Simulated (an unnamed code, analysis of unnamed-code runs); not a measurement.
# Spin states of V_Na in Na2WO4 (Fd-3m)

Aim: which arrangement of moments on the neighbours of V_Na in Na2WO4 (Fd-3m) lies lowest at charge 0? Model: a cell of 56 host atoms with 1 Na taken out, one relaxed structure.

Calculated with the unnamed code; plane-wave PAW DFT, PBEsol; single point of a defect supercell from a chosen pattern of moments, total moment held.

### 1. Starting point

The cell holds 55 atoms: 15 Na, 8 W and 32 O. Its edges and angles: a = 9.109 Å, b = 9.109 Å, c = 9.109 Å, α = 90.0°, β = 90.0°, γ = 90.0°. It derives from Na2WO4 (space group Fd-3m). Nearest the centre at fractional (0.875, 0.375, 0.625): O46 at 2.51 Å, O54 at 2.51 Å, O42 at 2.52 Å, O27 at 2.52 Å, O38 at 2.52 Å, O28 at 2.52 Å, Na3 at 3.09 Å, Na7 at 3.09 Å.

The cell's shortest repeat is 9.1 Å.

### 2. The first start

Dangling bonds can carry their moments parallel or opposed, and an SCF tends to stay where it starts, so several patterns are tried without symmetry.

Starting moments of +1, −1 or 0 μB sit on O46, O54, O42 and O27; their sum is held.

The input, signs.q0_M1.pbesol.0/input.yaml:

```yaml
crystal:
  lattice:
    - [9.1091061, 0.0, 0.0]
    - [0.0, 9.1091061, 0.0]
    - [0.0, 0.0, 9.1091061]
  atoms:
    - { symbol: Na, position: [0.11517564047, 0.37040899735, 0.38485650786] }
    - { symbol: Na, position: [0.12420275194, 0.87521109081, 0.87358099859] }
    - { symbol: Na, position: [0.63546952658, 0.37996779162, 0.86453798822] }
    - { symbol: Na, position: [0.6264107525, 0.87520222279, 0.37583626176] }
    - { symbol: Na, position: [0.37530852147, 0.12631386327, 0.37582851316] }
    - { symbol: Na, position: [0.37533479985, 0.62408980125, 0.87357881882] }
    - { symbol: Na, position: [0.88005827156, 0.13538302472, 0.86454009603] }
    - { symbol: Na, position: [0.87052189727, 0.61503874943, 0.38489250286] }
    - { symbol: Na, position: [0.37533617382, 0.37519357892, 0.12470124185] }
    - { symbol: Na, position: [0.37533645834, 0.87521526225, 0.6247295924] }
    - { symbol: Na, position: [0.87528424053, 0.87520340445, 0.12470373097] }
    - { symbol: Na, position: [0.12420031738, 0.1262933936, 0.12466999761] }
    - { symbol: Na, position: [0.11517797492, 0.61505775169, 0.62951052942] }
    - { symbol: Na, position: [0.63545221248, 0.13538581953, 0.61996695847] }
    - { symbol: Na, position: [0.62641291538, 0.62409569337, 0.12470103918] }
    - { symbol: W, position: [0.25899717339, 0.247732374, 0.75217321809] }
    - { symbol: W, position: [0.25042384441, 0.75031906571, 0.24957311171] }
    - { symbol: W, position: [0.74782754355, 0.24771519626, 0.24101777752] }
    - { symbol: W, position: [0.74785232185, 0.75893932331, 0.75219503176] }
    - { symbol: W, position: [0.00280848368, -0.00852572047, 0.49720952992] }
    - { symbol: W, position: [0.0028050728, 0.50267085722, 0.0084444102] }
    - { symbol: W, position: [0.50014997571, 7.121149e-05, -0.00012410493] }
    - { symbol: W, position: [0.49160451446, 0.50269942083, 0.49721606764] }
    - { symbol: O, position: [0.3706524892, 0.13368849209, 0.63769828188] }
    - { symbol: O, position: [0.36396284664, 0.63753746239, 0.13605662985] }
    - { symbol: O, position: [0.86230756653, 0.13365424696, 0.12938622288] }
    - { symbol: O, position: [0.86196042488, 0.65091810537, 0.63813305156], spin: 1.0 }
    - { symbol: O, position: [0.15094612112, 0.36181397594, 0.63809204434] }
    - { symbol: O, position: [0.13762149849, 0.86383581891, 0.13604955391] }
    - { symbol: O, position: [0.63379025978, 0.36219172968, 0.12935856796] }
    - { symbol: O, position: [0.63379803858, 0.8705824753, 0.63771697903] }
    - { symbol: O, position: [0.14097173711, 0.13611651882, 0.86377943712] }
    - { symbol: O, position: [0.13722257093, 0.63708452101, 0.36279111351] }
    - { symbol: O, position: [0.6362069673, 0.13611407245, 0.35903824824] }
    - { symbol: O, position: [0.63625772484, 0.64089410397, 0.8637980861] }
    - { symbol: O, position: [0.37064878782, 0.36220168505, 0.86623084598] }
    - { symbol: O, position: [0.36393996652, 0.86384878483, 0.36237002574] }
    - { symbol: O, position: [0.86190335415, 0.36178105949, 0.34908573388] }
    - { symbol: O, position: [0.86230314456, 0.870607803, 0.86626107468] }
    - { symbol: O, position: [0.38660954037, 0.11286499751, 0.11339253487] }
    - { symbol: O, position: [0.37993279208, 0.61674947364, 0.61167513364] }
    - { symbol: O, position: [0.88871039095, 0.09950801103, 0.61127949886], spin: 0.0 }
    - { symbol: O, position: [0.88833448151, 0.61671601072, 0.12011862132] }
    - { symbol: O, position: [0.11685673525, 0.38818584766, 0.1200881859] }
    - { symbol: O, position: [0.11686900225, 0.87983873047, 0.61168418532] }
    - { symbol: O, position: [0.59963287697, 0.38863081681, 0.6113040182], spin: 0.0 }
    - { symbol: O, position: [0.61295231356, 0.88654537061, 0.1133943013] }
    - { symbol: O, position: [0.11439328219, 0.10951765099, 0.38559793761] }
    - { symbol: O, position: [0.11440143794, 0.61429558628, 0.89042236191] }
    - { symbol: O, position: [0.61336927493, 0.11329385067, 0.88666923669] }
    - { symbol: O, position: [0.6096422024, 0.6143061502, 0.38561415427] }
    - { symbol: O, position: [0.37996200204, 0.3882136683, 0.38316166647] }
    - { symbol: O, position: [0.38664803002, 0.88654887402, 0.88705811559] }
    - { symbol: O, position: [0.88872047414, 0.38859874203, 0.90041224603], spin: 0.0 }
    - { symbol: O, position: [0.88833809947, 0.879816235, 0.38315879644] }
  host:
    repeats: [1, 1, 1]
    atoms:
      - { symbol: Na, position: [0.125, 0.375, 0.375] }
      - { symbol: Na, position: [0.125, 0.875, 0.875] }
      # ... 54 more atoms of the perfect host
  symmetry: { detect: false }
basis:
  ecutwfc: 420
  xc_grid: 2
hamiltonian:
  xc: pbesol
kpoints:
  mp_grid: { grid: [1, 1, 1] }
magnetization:
  spin_polarized: true
  initial_magnetization: 1
  spin_locking: { lock_magnetization: hard }
scf:
  occupations: { method: fermi_dirac, width: 0.01 }
  max_iter: 100
  lower_state_search: "off"
output:
  forces: true
```

The run is started by

```console
dft run input.yaml --threads 4 --pin off --max-ram 7536MiB --backend cpu --events-out ev --progress --plain --runs-dir out
```

Numbers of over 12 decimals in the logs are rounded to 6 here.

Log:

```text
[... repeated set-up lines and file paths are left out, and long positions are rounded to six places ...]
Engine: dft, aarch64-unknown-linux-gnu
Pseudopotentials: kind: paw
Pseudopotential: Na, paw, valence charge 9, recommended cutoff 420 eV (normal), Na.paw
Pseudopotential: W, paw, valence charge 14, recommended cutoff 420 eV (normal), W.paw
Pseudopotential: O, paw, valence charge 6, recommended cutoff 420 eV (normal), O.paw
Functional definition: PBEsol
  exchange = pbesol_x
  correlation = pbesol_c
Crystal: 55 atoms, lattice volume = 755.835 Å³
Basis set: ecut = 420 eV, 14771 PW (Γ), exchange–correlation on 128×128×128 points (8 copies of the dense FFT grid, shifted against one another)
Bands: 275, of which v1, the nominal top of the filled ones, is band 220 counted from 1 (219 counted from 0)
Symmetry: 1 space group operations
k-points: 1
Non-local potential: Na, projectors of the file, l = 0: 3, l = 1: 2, l = 2: 1
Non-local potential: W, projectors of the file, l = 0: 3, l = 1: 2, l = 2: 2, l = 3: 1
Non-local potential: O, projectors of the file, l = 0: 2, l = 1: 2, l = 2: 1
PAW form: soft (Blöchl's): semilocal exchange-correlation on the pseudo side does not see the compensation charge
PAW frozen core: Na, regenerated for the run's functional, and the local potential with it (the file was generated under x = pbe(κ = 0.804, μ = 0.219515), c = pbe(β = 0.066725))
PAW frozen core: W, regenerated for the run's functional, and the local potential with it (the file was generated under x = pbe(κ = 0.804, μ = 0.219515), c = pbe(β = 0.066725))
PAW frozen core: O, regenerated for the run's functional, and the local potential with it (the file was generated under x = pbe(κ = 0.804, μ = 0.219515), c = pbe(β = 0.066725))
PAW one-centre angular grid: Na, 110 points (default); XC on 64 Gauss nodes
PAW one-centre angular grid: W, 590 points (default); XC on 64 Gauss nodes
PAW one-centre angular grid: O, 110 points (default); XC on 64 Gauss nodes
Initial density: superposition of atomic densities (chi_scale 0.1, normalization cell, long waves kept (reshape's long-wave potential 0.28 eV rms))
Starting moments: Σ|m| = 1 μB on 1 of 55 sites
Initial wavefunctions: pseudopotential atomic-orbital guess
Functional: x = pbesol(κ = 0.804, μ = 0.123457), c = pbesol(β = 0.046)
SCF iter   1: F=—  HF=-122224.143890 eV  |F-HF|=—  |Δ(HF+E_count)|=         —  Δρ=5.77e-2 (↑5.71e-2 ↓5.77e-2)  dr2=1.77e2  dr2_m=2.85e-1  M=1.000 μB ∫|m|=1.093 μB  β_m=0.30  ethr=3.10e-3  ⟨swp⟩=6.0  Hψ=1771  notcnv=0  defer=46
preconditioner: auto → Resta (q_TF=auto, 2.492 Å⁻¹)  ε∞=3.7  [insulator: Δε(μ)=0.292 eV  Ē_g=13.075 eV  σ=0.010 eV  W_gap=1.00  n_scr=202 (ndim 8)  ℏωp=21.6 eV  f_vac=0.012  D(μ)=0.00/eV (n_scr^D=0)  ε∞_Penn≈3.7]
spin=Collinear: Resta preconditioning applied to the charge; magnetization (m = ρ↑ − ρ↓) channel mixes plain (no charge-response kernel on spin).
SCF iter   2: F=—  HF=-122188.879749 eV  |F-HF|=—  |Δ(HF+E_count)|=    3.53e1  Δρ=3.54e-2 (↑3.09e-2 ↓3.54e-2)  dr2=5.06e1  dr2_m=6.78e-1  M=1.000 μB ∫|m|=1.233 μB  β_m=0.42  ethr=3.10e-3  ⟨swp⟩=3.0  Hψ=1006  notcnv=0  defer=97
SCF iter   3: F=—  HF=-122176.423270 eV  |F-HF|=—  |Δ(HF+E_count)|=    1.25e1  Δρ=2.51e-2 (↑1.83e-2 ↓2.51e-2)  dr2=1.74e1  dr2_m=2.76e-1  M=1.000 μB ∫|m|=1.179 μB  β_m=0.42  ethr=3.10e-3  ⟨swp⟩=4.0  Hψ=1558  notcnv=0  defer=92
SCF iter   4: F=—  HF=-122173.494882 eV  |F-HF|=—  |Δ(HF+E_count)|=    2.93e0  Δρ=1.36e-2 (↑8.15e-3 ↓1.36e-2)  dr2=4.20e0  dr2_m=1.72e-1  M=1.000 μB ∫|m|=1.210 μB  β_m=0.47  ethr=3.10e-3  ⟨swp⟩=4.0  Hψ=1388  notcnv=0  defer=92
SCF iter   5: F=—  HF=-122172.486525 eV  |F-HF|=—  |Δ(HF+E_count)|=    1.01e0  Δρ=1.10e-2 (↑5.56e-3 ↓1.10e-2)  dr2=2.36e0  dr2_m=1.31e-1  M=1.000 μB ∫|m|=1.221 μB  β_m=0.47  ethr=9.56e-4  ⟨swp⟩=4.5  Hψ=833  notcnv=0  defer=92
[...]
SCF iter  15: F=—  HF=-122172.155468 eV  |F-HF|=—  |Δ(HF+E_count)|=   1.72e-5  Δρ=3.49e-5 (↑1.96e-5 ↓3.49e-5)  dr2=2.39e-5  dr2_m=1.43e-6  M=1.000 μB ∫|m|=1.226 μB  β_m=0.38  ethr=2.54e-8  ⟨swp⟩=2.0  Hψ=620  notcnv=0  defer=92
SCF iter  16: F=—  HF=-122172.157286 eV  |F-HF|=—  |Δ(HF+E_count)|=   1.82e-3  Δρ=1.74e-5 (↑1.17e-5 ↓1.74e-5)  dr2=6.77e-6  dr2_m=3.68e-7  M=1.000 μB ∫|m|=1.226 μB  β_m=0.45  ethr=5.45e-9  ⟨swp⟩=2.0  Hψ=727  notcnv=0  defer=92
SCF iter  17: F=—  HF=-122172.157292 eV  |F-HF|=—  |Δ(HF+E_count)|=   5.81e-6  Δρ=1.26e-5 (↑7.40e-6 ↓1.26e-5)  dr2=3.08e-6  dr2_m=2.01e-7  M=1.000 μB ∫|m|=1.226 μB  β_m=0.55  ethr=1.54e-9  ⟨swp⟩=2.0  Hψ=642  notcnv=0  defer=92
SCF iter  18: F=—  HF=-122172.157294 eV  |F-HF|=—  |Δ(HF+E_count)|=   2.64e-6  Δρ=1.42e-5 (↑5.66e-6 ↓1.42e-5)  dr2=3.43e-6  dr2_m=2.14e-7  M=1.000 μB ∫|m|=1.226 μB  β_m=0.49  ethr=7.01e-10  ⟨swp⟩=2.0  Hψ=668  notcnv=0  defer=92
SCF iter  19: F=—  HF=-122172.157295 eV  |F-HF|=—  |Δ(HF+E_count)|=   6.65e-7  Δρ=1.03e-5 (↑3.65e-6 ↓1.03e-5)  dr2=1.56e-6  dr2_m=1.22e-7  M=1.000 μB ∫|m|=1.226 μB  β_m=0.42  ethr=7.01e-10  ⟨swp⟩=2.0  Hψ=649  notcnv=0  defer=92
SCF iter  20: F=—  HF=-122172.157295 eV  |F-HF|=—  |Δ(HF+E_count)|=   1.04e-7  Δρ=2.96e-6 (↑2.09e-6 ↓2.96e-6)  dr2=1.55e-7  dr2_m=9.66e-9  M=1.000 μB ∫|m|=1.226 μB  β_m=0.53  ethr=3.56e-10  ⟨swp⟩=2.0  Hψ=613  notcnv=0  defer=92
SCF iter  21: F=—  HF=-122172.157295 eV  |F-HF|=—  |Δ(HF+E_count)|=   1.36e-7  Δρ=3.72e-6 (↑1.78e-6 ↓3.72e-6)  dr2=2.23e-7  dr2_m=1.31e-8  M=1.000 μB ∫|m|=1.226 μB  β_m=0.53  ethr=2.28e-11  ⟨swp⟩=4.0  Hψ=1260  notcnv=0
SCF iter  22: F=-122172.157295 eV  HF=-122172.157295 eV  |F-HF|=4.19e-8  |Δ(HF+E_count)|=   2.28e-8  Δρ=2.35e-6 (↑8.85e-7 ↓2.35e-6)  dr2=7.06e-8  dr2_m=6.91e-9  M=1.000 μB ∫|m|=1.226 μB  ethr=2.28e-11  ⟨swp⟩=2.0  Hψ=1257  notcnv=0
SCF 1 converged in 22 iterations: F = -122172.157295 eV  dr2 = 7.06e-8
[...]
SCF converged after 22 iterations
Stability checked in part: among states of this total moment the steps that led to this state did not find it unstable. No probe was made; neither looks for a lower state of another moment (fixed_total_moment; see scf.lower_state_search)
Magnetization: 1.0000 μB (220.0000 up, 219.0000 down)
Absolute magnetization: 1.2262 μB (∫|ρ↑−ρ↓|, with the PAW one-centre terms)
Spin contamination: 0.0009 ħ² per cell (⟨S²⟩ above its minimum at these occupations)
Per-site moments (μB) at R_I (Å): [(-3.094213579832271e-5, 0.961523), (-2.9094793251457545e-5, 0.983067), (-3.125459666697306e-5, 0.961560), [... 52 left out ...]
Free energy (F): -122172.157295 eV
Harris-Foulkes:  -122172.157295 eV  (|F-HF|=4.19e-8)
Internal energy: -122172.141370 eV  (E = F + TS)
E sigma→0 (E₀):  -122172.149332 eV
Entropy (-TS):   -0.015926 eV (-0.290 meV/atom)
Fermi energy:    4.160183 (↑ 6.625301, ↓ 4.160183) eV
--- Per-component energies (eV) ---
  E_band       = -5731.904159
  E_kinetic    = 10969.512999
  E_local      = -40146.542274  (includes V_loc(G=0)·N_el)
  E_nonlocal   = 3306.661844
  E_hartree    = 14242.339111
  E_xc         = -5008.956317
  E_vxc        = -5615.958577  (∫ρ·V_xc dr)
  E_paw        = -76157.142977  (= ΣΔE_a)
  E_vpaw       = -2730.333939  (= ΣTr[D̂ρ^β])
  E_aug_tail   = 0.078753  (compensation charges beyond the density's cutoff)
  E_ewald      = -29381.816466
  E_core_change = 3.723957  (= ΣΔE_core)
  E_smearing   = -0.015926  (= −TS)
  E_closure    = 0.000000  (closes the sum)
  Σ components = -122172.157295   (vs F -122172.157295, Δ=0.00e0)
--- Forces (eV/Å), atoms counted from 1 ---
  atom   1  Na    -0.00044753    -0.00009519    -0.00016347
  atom   2  Na    -0.00033397    -0.00009477     0.00042720
  atom   3  Na    -0.00023087     0.00128000     0.00083472
  [... 3 atoms left out ...]
  atom   7  Na     0.00127135    -0.00083724     0.00055448
  atom   8  Na     0.00007753    -0.00017787    -0.00024949
  [... 5 atoms left out ...]
  atom  14  Na     0.00001619    -0.00061992    -0.00146017
  [... 12 atoms left out ...]
  atom  27  O     -0.00064458    -0.00032070    -0.00028630
  atom  28  O      0.00223887    -0.00215766     0.00246668
  [... 9 atoms left out ...]
  atom  38  O     -0.00098764    -0.00063310    -0.00142740
  [... 3 atoms left out ...]
  atom  42  O     -0.00015786     0.00024808     0.00079469
  [... 3 atoms left out ...]
  atom  46  O      0.00136162    -0.00133330     0.00147885
  [... 7 atoms left out ...]
  atom  54  O     -0.00129776    -0.00086957    -0.00153168
  [... 1 atom left out ...]
  max |Σ_I F_I| component: 1.54e-4 eV/Å
```

It took 20 s on 4 threads of Arm Neoverse V1, shared host; peak memory 1.3 GiB.

### 3. All starts

The runs differ in the starting moments and the total held.

| functional | start | total (μB) | E = F + TS over the lowest (eV) | O46 | O54 | O42 | O27 | ∫\|m\| (μB) |
| --- | --- | --- | --- | --- | --- | --- | --- | --- |
| PBEsol | 0 0 0 1 | 1 | 0.000 | 0.04 | 0.04 | 0.04 | 0.04 | 1.23 |
| PBEsol | 0 0 1 0 | 1 | 0.000 | 0.04 | 0.04 | 0.04 | 0.04 | 1.23 |
| PBEsol | -1 1 1 0 | 1 | 0.000 | 0.04 | 0.04 | 0.04 | 0.04 | 1.23 |
| PBEsol | 1 1 0 1 | 3 | 4.973 | 0.07 | 0.07 | 0.07 | 0.07 | 3.15 |
| PBEsol | 0 1 1 -1 | 1 | 0.000 | 0.04 | 0.04 | 0.04 | 0.04 | 1.23 |
| PBEsol | 1 0 1 1 | 3 | 4.973 | 0.07 | 0.07 | 0.07 | 0.07 | 3.15 |

### 4. What came out

| Property | Result |
| --- | --- |
| lowest total moment (PBEsol) | 1 μB |
| next total moment (PBEsol) | 3 μB, 4.973 eV higher |

In words: Under PBEsol the 6 starts end in 2 distinct energies; a total of 1 μB lies lowest, 4.973 eV under 3 μB. In the lowest state the spheres of these neighbours hold 0.16 of the 1 μB, so most of the spin lies outside them or farther off. All runs stand on the structure relaxed at a total moment of 1 μB, which favours that state; relaxing each could change the order of states within some tenths of an eV. The smearing term reaches 16 meV, since levels at the Fermi energy are partly filled, so differences of that size aren't settled. Keep in mind: sampling at the zone centre alone can move energies of charged and open-shell states by tenths of an eV or more in cells of this size; PBEsol makes the gap too small and tends to spread out bound carriers; spin–orbit coupling, which can matter with heavy atoms, is left out.

[Logs are printed without paths, hosts, clocks, repeated set-up lines and the standing remarks that a program may print on its own settings, such as how far it seeks lower states.]

[Hosts, paths, dates, database ids (printed as entryN), source tags and the programs' standing remarks are cut or masked in the printed files.]

[For some hosts the program warned that the k-mesh of the response run may be too coarse for force constants and the static dielectric constant; such warnings are not shown here.]
